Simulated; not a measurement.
# Bands by layer and vacuum level of monolayer T-CdBr2

How far below the vacuum do the levels of monolayer T-CdBr2 lie, and where along the normal do they sit? Spin–orbit coupling is left out of the bands unless a step names it.

Program: an electronic-structure code. Level of theory: DFT, PBEsol, plane-wave PAW, scalar-relativistic; PAW set soft_1. Results are calculated unless marked as measured.

**1. Set-up**

The cell holds 3 atoms: 2 Br and 1 Cd. Cell: a = 3.950 Å, b = 3.950 Å, c = 18.112 Å, α = 90.0°, β = 90.0°, γ = 120.0°. It derives from CdBr2. How the cell was made: sheets cut from a layered crystal; 1 sheet; biaxial strain (%): 0. Regions: L1, 1 atom (1 Br); L2, 1 atom (1 Cd); L3, 1 atom (1 Br). Vacuum lies along c.

**2. Relaxing the atoms**

Levels and vacuum steps follow bond lengths, so the atoms are relaxed first. A dispersion term is on.

The input, input.yaml:

```yaml
crystal:
  lattice:
    - [3.95, 0.0, 0.0]
    - [-1.975, 3.420800345, 0.0]
    - [0.0, 0.0, 18.1116666666]
  atoms:
    - { symbol: Br, position: [0.333333333, 0.666666667, 0.585902273] }
    - { symbol: Cd, position: [0.666666667, 0.333333333, 0.5] }
    - { symbol: Br, position: [0.0, 0.0, 0.414097727] }
kpoints:
  mp_grid: { grid: [6, 6, 1] }
scf:
  occupations: { method: fermi_dirac, width: 0.02 }
  n_extra_bands: 8
hamiltonian:
  xc: pbesol
  pseudopotentials: { kind: paw, paw: { folder: soft_1 }, xc_functional: pbe }
  dispersion: d3bj
output:
  forces: true
  write_potential: true
  volumetric_format: []
relax:
  f_tol: 0.03
  max_steps: 45
```

Command:

```console
> dft run input.yaml --threads 4 --pin off --max-ram 11264MiB --backend cpu --events-out ev --progress --plain --runs-dir out
```

Numbers of over 12 decimals in the logs are rounded to 6 here.

The program printed:

```text
scf.n_extra_bands = 8 over 17 filled bands (N_el = 34.0): the run solves 25 bands
Engine: dft, x86_64-unknown-linux-gnu
Pseudopotentials: kind: paw
Pseudopotential: Br, paw, valence charge 7, recommended cutoff 420 eV (normal), soft_1/Br.paw
Pseudopotential: Cd, paw, valence charge 20, recommended cutoff 420 eV (normal), soft_1/Cd.paw
Functional definition: PBEsol
  exchange = pbesol_x
  correlation = pbesol_c
Crystal: 3 atoms, lattice volume = 244.728 Å³
Basis set: ecut = 420 eV, 4825 PW (Γ), exchange–correlation on 54×54×250 points (8 copies of the dense FFT grid, shifted against one another)
Bands: 25, of which v1, the nominal top of the filled ones, is band 17 counted from 1 (16 counted from 0)
Symmetry: 12 space group operations
Space group: P-3m1 (ITA 164), of the structure as read, at distance tolerance 6.3e-5 Å
k-points: 7 of 36
Non-local potential: Br, projectors of the file, l = 0: 2, l = 1: 2, l = 2: 2
Non-local potential: Cd, projectors of the file, l = 0: 3, l = 1: 2, l = 2: 2, l = 3: 1
PAW form: soft (Blöchl's): semilocal exchange-correlation on the pseudo side does not see the compensation charge
PAW frozen core: Br, regenerated for the run's functional, and the local potential with it (the file was generated under x = pbe(κ = 0.804, μ = 0.219515), c = pbe(β = 0.066725))
PAW frozen core: Cd, regenerated for the run's functional, and the local potential with it (the file was generated under x = pbe(κ = 0.804, μ = 0.219515), c = pbe(β = 0.066725))
PAW one-centre angular grid: Br, 110 points (default); XC on 64 Gauss nodes
PAW one-centre angular grid: Cd, 590 points (default); XC on 64 Gauss nodes
Initial density: superposition of atomic densities (neutral atoms: chi_scale 0, normalization atom)
Initial wavefunctions: pseudopotential atomic-orbital guess
Functional: x = pbesol(κ = 0.804, μ = 0.123457), c = pbesol(β = 0.046)
SCF iter   1: F=—  HF=-13660.593033 eV  |F-HF|=—  |Δ(HF+E_count)|=         —  Δρ=1.52e-2  dr2=1.37e0  ethr=3.10e-3  ⟨swp⟩=8.0  Hψ=959  notcnv=0
preconditioner: auto → Resta (q_TF=auto, 1.963 Å⁻¹)  ε∞=1.9  [insulator: Δε(μ)=3.674 eV  Ē_g=12.734 eV  σ=0.020 eV  W_gap=1.00  n_scr=40 (ndim 8)  ℏωp=12.1 eV  f_vac=0.642  D(μ)=0.00/eV (n_scr^D=0)  ε∞_Penn≈1.9  vacuum switching on, ρ_ref=1.2e-2 e/Å³]
SCF iter   2: F=—  HF=-13660.172074 eV  |F-HF|=—  |Δ(HF+E_count)|=   4.21e-1  Δρ=7.15e-3  dr2=9.13e-2  ethr=3.10e-3  ⟨swp⟩=3.3  Hψ=371  notcnv=0  defer=21
SCF iter   3: F=—  HF=-13660.149247 eV  |F-HF|=—  |Δ(HF+E_count)|=   2.28e-2  Δρ=3.01e-3  dr2=1.73e-2  ethr=2.68e-4  ⟨swp⟩=2.7  Hψ=363  notcnv=0  defer=23
SCF iter   4: F=—  HF=-13660.146624 eV  |F-HF|=—  |Δ(HF+E_count)|=   2.62e-3  Δρ=6.09e-4  dr2=5.03e-4  ethr=5.08e-5  ⟨swp⟩=3.6  Hψ=270  notcnv=0  defer=23
SCF iter   5: F=-13660.146705 eV  HF=-13660.146704 eV  |F-HF|=1.01e-6  |Δ(HF+E_count)|=   7.93e-5  Δρ=8.17e-5  dr2=1.00e-5  ethr=6.62e-8  ⟨swp⟩=10.1  Hψ=1415  notcnv=0
SCF 1 converged in 5 iterations: F = -13660.146705 eV  dr2 = 1.00e-5
  greatest PAW one-centre occupation: 1.000 electrons in one spin orbital (limit 2), on the Cd atom at site 1 (counted from 0), in its partial waves of l = 0
relax step   1: F+E_penalty+E_count = -13660.14670463 eV  Δ(F+E_penalty+E_count) = +0.000e0 eV  max|allowed force component| = 9.739e-3 eV/Å  Δτ_max = 0.0000 Å  (5 SCF iters, dr2 threshold 2.25e-5 eV, accepted)
Initial density: handed on by an earlier stage of this run
Initial wavefunctions: those handed on with the density
iter 1 solved again at ethr=2.94e-8 eV; its pass at ethr=3.10e-3 eV (dr2=1.00e-5 eV) is discarded
SCF iter   1: F=—  HF=-13660.146718 eV  |F-HF|=—  |Δ(HF+E_count)|=         —  Δρ=8.17e-5  dr2=1.00e-5  ethr=2.94e-8  ⟨swp⟩=1.0  Hψ=527  notcnv=0  defer=23
preconditioner: auto → Resta (q_TF=auto, 1.963 Å⁻¹)  ε∞=1.9  [insulator: Δε(μ)=3.347 eV  Ē_g=13.105 eV  σ=0.020 eV  W_gap=1.00  n_scr=40 (ndim 8)  ℏωp=12.1 eV  f_vac=0.646  D(μ)=0.00/eV (n_scr^D=0)  ε∞_Penn≈1.9  vacuum switching on, ρ_ref=1.2e-2 e/Å³]
SCF iter   2: F=—  HF=-13660.146706 eV  |F-HF|=—  |Δ(HF+E_count)|=   1.17e-5  Δρ=4.15e-5  dr2=2.25e-6  ethr=2.94e-8  ⟨swp⟩=2.0  Hψ=229  notcnv=0  defer=23
SCF iter   3: F=—  HF=-13660.146708 eV  |F-HF|=—  |Δ(HF+E_count)|=   2.19e-6  Δρ=1.30e-5  dr2=2.13e-7  ethr=6.62e-9  ⟨swp⟩=3.0  Hψ=258  notcnv=0  defer=23
SCF iter   4: F=-13660.146708 eV  HF=-13660.146709 eV  |F-HF|=3.11e-9  |Δ(HF+E_count)|=   2.29e-7  Δρ=2.23e-6  dr2=1.31e-8  ethr=2.94e-10  ⟨swp⟩=10.0  Hψ=1079  notcnv=0
SCF 2 converged in 4 iterations: F = -13660.146708 eV  dr2 = 1.31e-8
relax step   2: F+E_penalty+E_count = -13660.14670850 eV  Δ(F+E_penalty+E_count) = -3.866e-6 eV  max|allowed force component| = 1.004e-2 eV/Å  Δτ_max = 0.0000 Å  (4 SCF iters, accepted)
NSCF: frozen V_eff on 7 k-points
the band table was solved once a step of the walk had ended and its energy, with any forces and stress, was formed, with the checks that follow a solve (1306 applications of the Hamiltonian). They found nothing against the state; the energy, forces and stress were not computed again (output.eigenvalues in the input reference)
SCF converged after 4 iterations
Free energy (F): -13660.146708 eV
Harris-Foulkes:  -13660.146709 eV  (|F-HF|=3.11e-9)
Internal energy: -13660.146708 eV  (E = F + TS)
E sigma→0 (E₀):  -13660.146708 eV
Fermi energy:    -1.485785 eV
--- Per-component energies (eV) ---
  E_band       = -817.213450
  E_kinetic    = 703.368104
  E_local      = -18566.270438  (includes V_loc(G=0)·N_el)
  E_nonlocal   = 228.793847
  E_hartree    = 8899.444683
  E_xc         = -544.311612
  E_vxc        = -412.453552  (∫ρ·V_xc dr)
  E_paw        = -8569.046763  (= ΣΔE_a)
  E_vpaw       = -569.529580  (= ΣTr[D̂ρ^β])
  E_aug_tail   = 0.000320  (compensation charges beyond the density's cutoff)
  E_ewald      = 4187.838253
  E_disp       = -0.489605  (pairwise vdW)
  E_core_change = 0.526503  (= ΣΔE_core)
  E_smearing   = -0.000000  (= −TS)
  E_closure    = 0.000000  (closes the sum)
  Σ components = -13660.146708   (vs F -13660.146708, Δ=0.00e0)
--- Forces (eV/Å), atoms counted from 1 ---
  atom   1  Br     0.00000000    -0.00000000     0.01004281
  atom   2  Cd    -0.00000000    -0.00000000     0.00000000
  atom   3  Br     0.00000000     0.00000000    -0.01004281
  max |Σ_I F_I| component: 1.68e-29 eV/Å
--- Band table (eV; the first three rows and the last of 7) ---
  k-point 0: bands = [... 13 lower, -3.6339, -3.6339, -3.1707, -3.1707, 0.1767, 2.0693, 3.7345, 3.7898, ... 4 higher]
  k-point 1: bands = [... 13 lower, -3.9111, -3.8986, -3.7879, -3.2056, 0.8782, 2.9164, 3.7489, 4.0587, ... 4 higher]
  k-point 2: bands = [... 13 lower, -4.5667, -4.3794, -3.6001, -3.2786, 0.9718, 2.9143, 4.6028, 4.8549, ... 4 higher]
  k-point 6: bands = [... 13 lower, -5.4727, -5.1605, -3.6437, -3.6437, 1.3129, 4.2735, 4.2735, 5.9818, ... 4 higher]
--- Relaxed structure (2 steps of the walk, 2 accepted, 0 SCFs on fresh bases) ---
  F+E_penalty+E_count = -13660.14670850 eV   max|allowed force component| = 1.004e-2 eV/Å
  atoms:
    - { symbol: Br, position: [0.333333, 0.666667, 0.585902273] }
    - { symbol: Cd, position: [0.666667, 0.333333, 0.5] }
    - { symbol: Br, position: [0.0, 0.0, 0.414098] }
```

The job ended after 1.4 s (4 threads of Intel Xeon Platinum 8488C (Sapphire Rapids), shared host; peak memory 0.54 GiB).

Hardly anything moved in the relaxation; the energy changed by under 0.2 meV an atom.

Numbers from this step:

| Quantity | Value |
| --- | --- |
| free energy | -13660.1467 eV |
| Fermi energy | -1.486 eV |
| symmetry operations | 12 |
| gap on the k-mesh | 3.347 eV |
| ionisation potential, upper face | 7.155 eV |
| upper vacuum level less the lowest empty level (Kohn–Sham affinity) | 3.808 eV |
| ionisation potential, lower face | 7.155 eV |

**3. Bands by layer**

The main run: bands along the zone's path, the projected DOS and the planar potential.

The input, input.yaml:

```yaml
crystal:
  lattice:
    - [3.95, 0.0, 0.0]
    - [-1.975, 3.420800345, 0.0]
    - [0.0, 0.0, 18.1116666666]
  atoms:
    - { symbol: Br, position: [0.3333333333, 0.6666666667, 0.585902273] }
    - { symbol: Cd, position: [0.6666666667, 0.3333333333, 0.5] }
    - { symbol: Br, position: [0.0, 0.0, 0.414097727] }
kpoints:
  mp_grid: { grid: [12, 12, 1] }
scf:
  occupations: { method: fermi_dirac, width: 0.02 }
  n_extra_bands: 8
hamiltonian:
  xc: pbesol
  pseudopotentials: { kind: paw, paw: { folder: soft_1 }, xc_functional: pbe }
output:
  forces: true
  write_potential: true
  volumetric_format: []
  dos:
    projected: true
    de: 0.05
    e_range: [-30, 12]
    method: { smearing: { sigma: 0.12, scheme: gaussian } }
  eigenstates:
    kpoints:
      - [0.33333333, 0.33333333, 0.0]
      - [0.31666667, 0.31666667, 0.0]
      - [0.3, 0.3, 0.0]
      - [0.28333333, 0.28333333, 0.0]
      - [0.26666667, 0.26666667, 0.0]
      - [0.25, 0.25, 0.0]
      # [... 40 more points ...]
      - [0.36666667, 0.26666667, 0.0]
      - [0.35, 0.3, 0.0]
    e_range: [-8.0, 6.0]
    unfold:
      supercell_matrix: [[1, 0, 0], [0, 1, 0], [0, 0, 1]]
      layers:
        axis: 3
        edges: [0.193246, 0.435573, 0.466872, 0.533128, 0.564427, 0.806754]
```

The program printed:

```text
[...]
Crystal: 3 atoms, lattice volume = 244.728 Å³
Basis set: ecut = 420 eV, 4825 PW (Γ), exchange–correlation on 54×54×250 points (8 copies of the dense FFT grid, shifted against one another)
Bands: 25, of which v1, the nominal top of the filled ones, is band 17 counted from 1 (16 counted from 0)
Symmetry: 12 space group operations
[...]
k-points: 19 of 144
[...]
SCF iter   1: F=—  HF=-13660.103502 eV  |F-HF|=—  |Δ(HF+E_count)|=         —  Δρ=1.52e-2  dr2=1.37e0  ethr=3.10e-3  ⟨swp⟩=7.5  Hψ=2612  notcnv=0
[...]
SCF iter   7: F=-13659.657653 eV  HF=-13659.657653 eV  |F-HF|=3.78e-8  |Δ(HF+E_count)|=   1.00e-7  Δρ=3.98e-6  dr2=2.17e-8  ethr=2.94e-10  ⟨swp⟩=15.7  Hψ=4061  notcnv=0
SCF 1 converged in 7 iterations: F = -13659.657653 eV  dr2 = 2.17e-8
[...]
NSCF: frozen V_eff on 48 k-points
SCF converged after 7 iterations
Free energy (F): -13659.657653 eV
[...]
Internal energy: -13659.657653 eV  (E = F + TS)
E sigma→0 (E₀):  -13659.657653 eV
Fermi energy:    -1.477792 eV
[...]
--- Forces (eV/Å), atoms counted from 1 ---
  atom   1  Br     0.00000000    -0.00000000     0.04407191
  atom   2  Cd    -0.00000000     0.00000000     0.00000000
  atom   3  Br     0.00000000     0.00000000    -0.04407191
  max |Σ_I F_I| component: 8.41e-30 eV/Å
--- Band table (eV; the first three rows and the last of 19) ---
  k-point 0: bands = [... 13 lower, -3.6345, -3.6345, -3.1712, -3.1712, 0.1764, 2.0690, 3.7348, 3.7899, ... 4 higher]
  k-point 1: bands = [... 13 lower, -3.8653, -3.7077, -3.3732, -3.1802, 0.4101, 2.3646, 3.7579, 3.8589, ... 4 higher]
  k-point 2: bands = [... 13 lower, -3.9116, -3.8991, -3.7883, -3.2061, 0.8779, 2.9161, 3.7489, 4.0587, ... 4 higher]
  k-point 18: bands = [... 13 lower, -5.4731, -5.1610, -3.6442, -3.6442, 1.3126, 4.2732, 4.2732, 5.9814, ... 4 higher]
```

Elapsed: 4 s, on 4 threads; peak memory 0.61 GiB.

In the SCF lines HF is the Harris–Foulkes energy and dr2 the Hartree energy of the density residual, in eV; the loop may stop once dr2 is under the threshold and the program's other checks hold. Hψ counts applications of the Hamiltonian.

Numbers from this step:

```
free energy                                    : -13659.6577 eV
Fermi energy                                   : -1.478 eV
gap on the k-mesh                              : 3.348 eV
zero of energy                                 : valence-band maximum
share of occupied states in no projected shell : 0.008 of the occupied states in the window
ionisation potential, upper face               : 7.156 eV
ionisation potential, lower face               : 7.156 eV
```

A(k,E), total over k along the path and E. Zero: valence-band maximum.

Ten even steps from '0' (0.01 eV⁻¹) to '9' (4.30 eV⁻¹), each cell a mean:
```
000000000210001332333333200000
000000000023332000000000000000
110011000000000000000000000001
222222233100000023332100013322
000000000231113200001233210000
000000000001210000000000000000
000000000000000000000000000000
000000000000000000000000000000
000000000000000000000000000000
000000000000000000000000000000
000000000011211100000000000000
333334566679997644455666665433
333345555998779998421111112333
001332256200000243566665542100
444345520000000002311111134544
665431000000000000023100012456
000000112222222221101233332100
333333221110000111233333333333
000000000000000000000000000000
000000000000000000000000000000
000000000000000000000000000000
000000000000000000000000000000
```
Columns: k along the path (Å⁻¹) from 0 to 2.51; rows upwards: E (eV) from -6.01 to 6.16.

A(k,E), top over k along the path and E. Zero: valence-band maximum.

Ten even steps from '_' (0.00 eV⁻¹) to '@' (1.53 eV⁻¹), each cell a mean:
```
__________________::..______..::::::::::::::::::::__________
____________________..::::::::______________________________
____________________________________________________________
..............::::______________..::::::..________..::::....
__________________..::..__..::..__________..::::....________
______________________......________________________________
____________________________________________________________
____________________________________________________________
____________________________________________________________
____________________________________________________________
____________________....::......____________________________
------------++****####@@@@@@%%**======++++++++++++++==------
----------==++==++%%@@##**##%%@@@@##==::............::::----
____..----::::++++::__________::----++**++++++++++--::..____
====------====::__________________::--............--========
++++==----..__________________________::::..________..--++++
______________......................______..::--::::::..____
::::::::::::......________________....::::::::::::::::::::::
____________________________________________________________
____________________________________________________________
____________________________________________________________
____________________________________________________________
```
Columns: k along the path (Å⁻¹) from 0 to 2.51; rows upwards: E (eV) from -6.01 to 6.16.

A(k,E), middle over k along the path and E. Zero: valence-band maximum.

Values in eV⁻¹, 12 rows by 16 columns, each cell a mean:
```
0.02 0.02 0.02 0.02 0.04 0.10 0.07 0.09 0.11 0.14 0.16 0.17 0.18 0.08 0.02 0.02
0.26 0.26 0.25 0.24 0.13 0.02 0.04 0.02 0.05 0.18 0.13 0.04 0.02 0.05 0.21 0.26
0.03 0.03 0.03 0.03 0.11 0.19 0.18 0.19 0.17 0.07 0.14 0.25 0.26 0.23 0.08 0.03
0.01 0.01 0.01 0.01 0.01 0.01 0.02 0.02 0.01 0.01 0.01 0.01 0.01 0.01 0.01 0.01
0.01 0.01 0.01 0.01 0.01 0.01 0.01 0.01 0.01 0.01 0.01 0.01 0.01 0.01 0.01 0.01
0.01 0.01 0.02 0.01 0.02 0.03 0.05 0.04 0.03 0.02 0.02 0.02 0.02 0.02 0.02 0.01
0.25 0.23 0.22 0.24 0.26 0.34 0.31 0.33 0.31 0.25 0.22 0.22 0.23 0.23 0.24 0.25
0.08 0.13 0.21 0.25 0.20 0.06 0.04 0.04 0.11 0.21 0.20 0.22 0.23 0.24 0.18 0.08
0.35 0.29 0.18 0.06 0.04 0.04 0.04 0.04 0.04 0.06 0.15 0.14 0.12 0.13 0.23 0.35
0.21 0.22 0.22 0.22 0.23 0.23 0.23 0.23 0.23 0.23 0.23 0.23 0.25 0.24 0.22 0.21
0.01 0.01 0.01 0.01 0.01 0.01 0.01 0.01 0.01 0.01 0.01 0.02 0.02 0.02 0.02 0.01
0.00 0.00 0.00 0.00 0.00 0.00 0.00 0.00 0.00 0.00 0.00 0.00 0.00 0.00 0.00 0.00
```
Columns: k along the path (Å⁻¹) from 0 to 2.51; rows upwards: E (eV) from -6.01 to 6.16.

Peaks of A(k,E) at the labelled points: for each region the eleven nearest the zero at most, each over 6 % of that point's highest, and the highest may be left out; weight and spread sum the levels within three half widths or 0.3 eV, so near peaks share levels. Peaks of the spectral function, the first 40 of 52 rows:

| point | weight on | E (eV) | A (1/eV) | weight near the peak | rms spread of levels (eV) |
| --- | --- | --- | --- | --- | --- |
| K | total | -3.55 | 3.245 | 1 | 0 |
| K | total | -2.31 | 6.681 | 2 | 0 |
| K | total | -1.99 | 3.804 | 1 | 0 |
| K | total | -0.47 | 6.378 | 2 | 0 |
| K | total | 4.49 | 3.166 | 1 | 0 |
| K | top | -3.55 | 0.813 | 0.249 | 0 |
| K | top | -2.31 | 1.942 | 0.574 | 0 |
| K | top | -1.99 | 1.367 | 0.374 | 0 |
| K | top | -0.47 | 2.02 | 0.634 | 0 |
| K | top | 4.49 | 0.778 | 0.246 | 0 |
| K | middle | -3.55 | 0.747 | 0.232 | 0 |
| K | middle | -2.31 | 1.303 | 0.405 | 0 |
| K | middle | -0.47 | 0.91 | 0.285 | 0 |
| K | middle | 4.49 | 0.992 | 0.313 | 0 |
| Γ | total | -3.19 | 3.178 | 1 | 0 |
| Γ | total | -0.83 | 3.731 | 1 | 0 |
| Γ | total | -0.47 | 6.872 | 2 | 0 |
| Γ | total | -0.01 | 6.685 | 2 | 0 |
| Γ | total | 3.35 | 3.199 | 1 | 0 |
| Γ | total | 5.23 | 3.205 | 1 | 0 |
| Γ | top | -3.19 | 0.741 | 0.232 | 0 |
| Γ | top | -0.83 | 1.156 | 0.3 | 0 |
| Γ | top | -0.47 | 2.535 | 0.743 | 0 |
| Γ | top | -0.01 | 2.427 | 0.726 | 0 |
| Γ | top | 3.35 | 0.774 | 0.241 | 0 |
| Γ | top | 5.23 | 0.974 | 0.304 | 0 |
| Γ | middle | -3.19 | 0.919 | 0.291 | 0 |
| Γ | middle | -0.83 | 0.406 | 0.118 | 0 |
| Γ | middle | -0.47 | 0.353 | 0.093 | 0 |
| Γ | middle | -0.01 | 0.663 | 0.203 | 0 |
| Γ | middle | 3.35 | 0.685 | 0.215 | 0 |
| Γ | middle | 5.23 | 0.356 | 0.112 | 0 |
| M | total | -3.65 | 3.259 | 1 | 0 |
| M | total | -2.93 | 3.257 | 1 | 0 |
| M | total | -1.47 | 5.872 | 2 | 0.031 |
| M | total | -0.33 | 3.972 | 2 | 0.093 |
| M | total | -0.15 | 3.961 | 2 | 0.093 |
| M | total | 3.79 | 3.178 | 1 | 0 |
| M | total | 6.03 | 3.191 | 1 | 0 |
| M | top | -3.65 | 0.812 | 0.247 | 0 |

The DOS has structure finer than the step of the table below, so its rows give means over 1 eV, whole bins alone (the curve runs from -15.6 to 8.72 eV). Peaks (eV: height): total -13.3: 12.7, -6.6: 23.0, -1.5: 5.71, -0.3: 7.86; Br 4p -3.6: 2.91, -1.5: 5.47, -0.3: 7.47, 4.3: 1.29; Cd 4d -6.6: 22.3; Cd 5s -13.6: 0.283, -3.6: 1.45, 4.3: 2.14; Cd 5p* 6.3: 2.47, 6.8: 2.84, 7.8: 4.11, 8.5: 6.27.

* holds the states left over by the projection beside any projected weight of its own. The DOS by E, zero at the valence-band maximum; means over each step; values in states/eV/cell:

| E (eV) | total | Br 4p | Cd 4d | Cd 5s | Cd 5p* | Br 4s |
| --- | --- | --- | --- | --- | --- | --- |
| -15 | 0 | 0 | 0 | 0 | 0 | 0 |
| -14 | 0.714 | 0.00458 | 0.00205 | 0.0894 | 1.5e-4 | 0.617 |
| -13 | 3.29 | 0.0116 | 0.0639 | 0.0533 | 7.6e-4 | 3.15 |
| -12 | 0 | 0 | 0 | 0 | 0 | 0 |
| -11 | 0 | 0 | 0 | 0 | 0 | 0 |
| -10 | 0 | 0 | 0 | 0 | 0 | 0 |
| -9 | 0 | 0 | 0 | 0 | 0 | 0 |
| -8 | 0 | 0 | 0 | 0 | 0 | 0 |
| -7 | 8.68 | 0.280 | 8.33 | 0.00945 | 0.00798 | 0.0518 |
| -6 | 1.32 | 0.0192 | 1.29 | 8.3e-4 | 6.1e-4 | 0.0110 |
| -5 | 0 | 0 | 0 | 0 | 0 | 0 |
| -4 | 0.855 | 0.539 | 0.0258 | 0.268 | 0.00433 | 0.0181 |
| -3 | 1.89 | 1.43 | 0.0360 | 0.320 | 0.0335 | 0.0672 |
| -2 | 2.53 | 2.39 | 0.0394 | 0.00644 | 0.0866 | 0.00499 |
| -1 | 3.54 | 3.39 | 0.0651 | 0.00652 | 0.0683 | 0.00439 |
| 0 | 3.19 | 3.03 | 0.141 | 9.8e-4 | 0.0146 | 0.00103 |
| 1 | 0 | 0 | 0 | 0 | 0 | 0 |
| 2 | 0 | 0 | 0 | 0 | 0 | 0 |
| 3 | 0.0317 | 0.00927 | 3.2e-5 | 0.0180 | 0.00102 | 0.00336 |
| 4 | 1.80 | 0.594 | 0.00115 | 1.02 | 0.128 | 0.0562 |
| 5 | 0.215 | 0.0590 | 7.6e-5 | 0.0976 | 0.0551 | 0.00328 |
| 6 | 1.14 | 0.0261 | 1.5e-4 | 0.0181 | 1.09 | 0.00260 |
| 7 | 2.16 | 0.0424 | 2.7e-4 | 0.0115 | 2.10 | 0.00148 |
| 8 | 3.79 | 0.0515 | 4.8e-4 | 0.00412 | 3.73 | 8.1e-4 |

(Part 1 of 2 ends here.)

[Logs are printed without paths, hosts, clocks, repeated set-up lines and the standing remarks that a program may print on its own settings, such as how far it seeks lower states.]

[Hosts, paths, dates, database ids (printed as entryN), source tags and the programs' standing remarks are cut or masked in the printed files.]

[Maps of the electrostatic potential energy from the program leave out the sawtooth potential of an applied field or a dipole correction, so their vacuum need not be flat; work functions include it.]
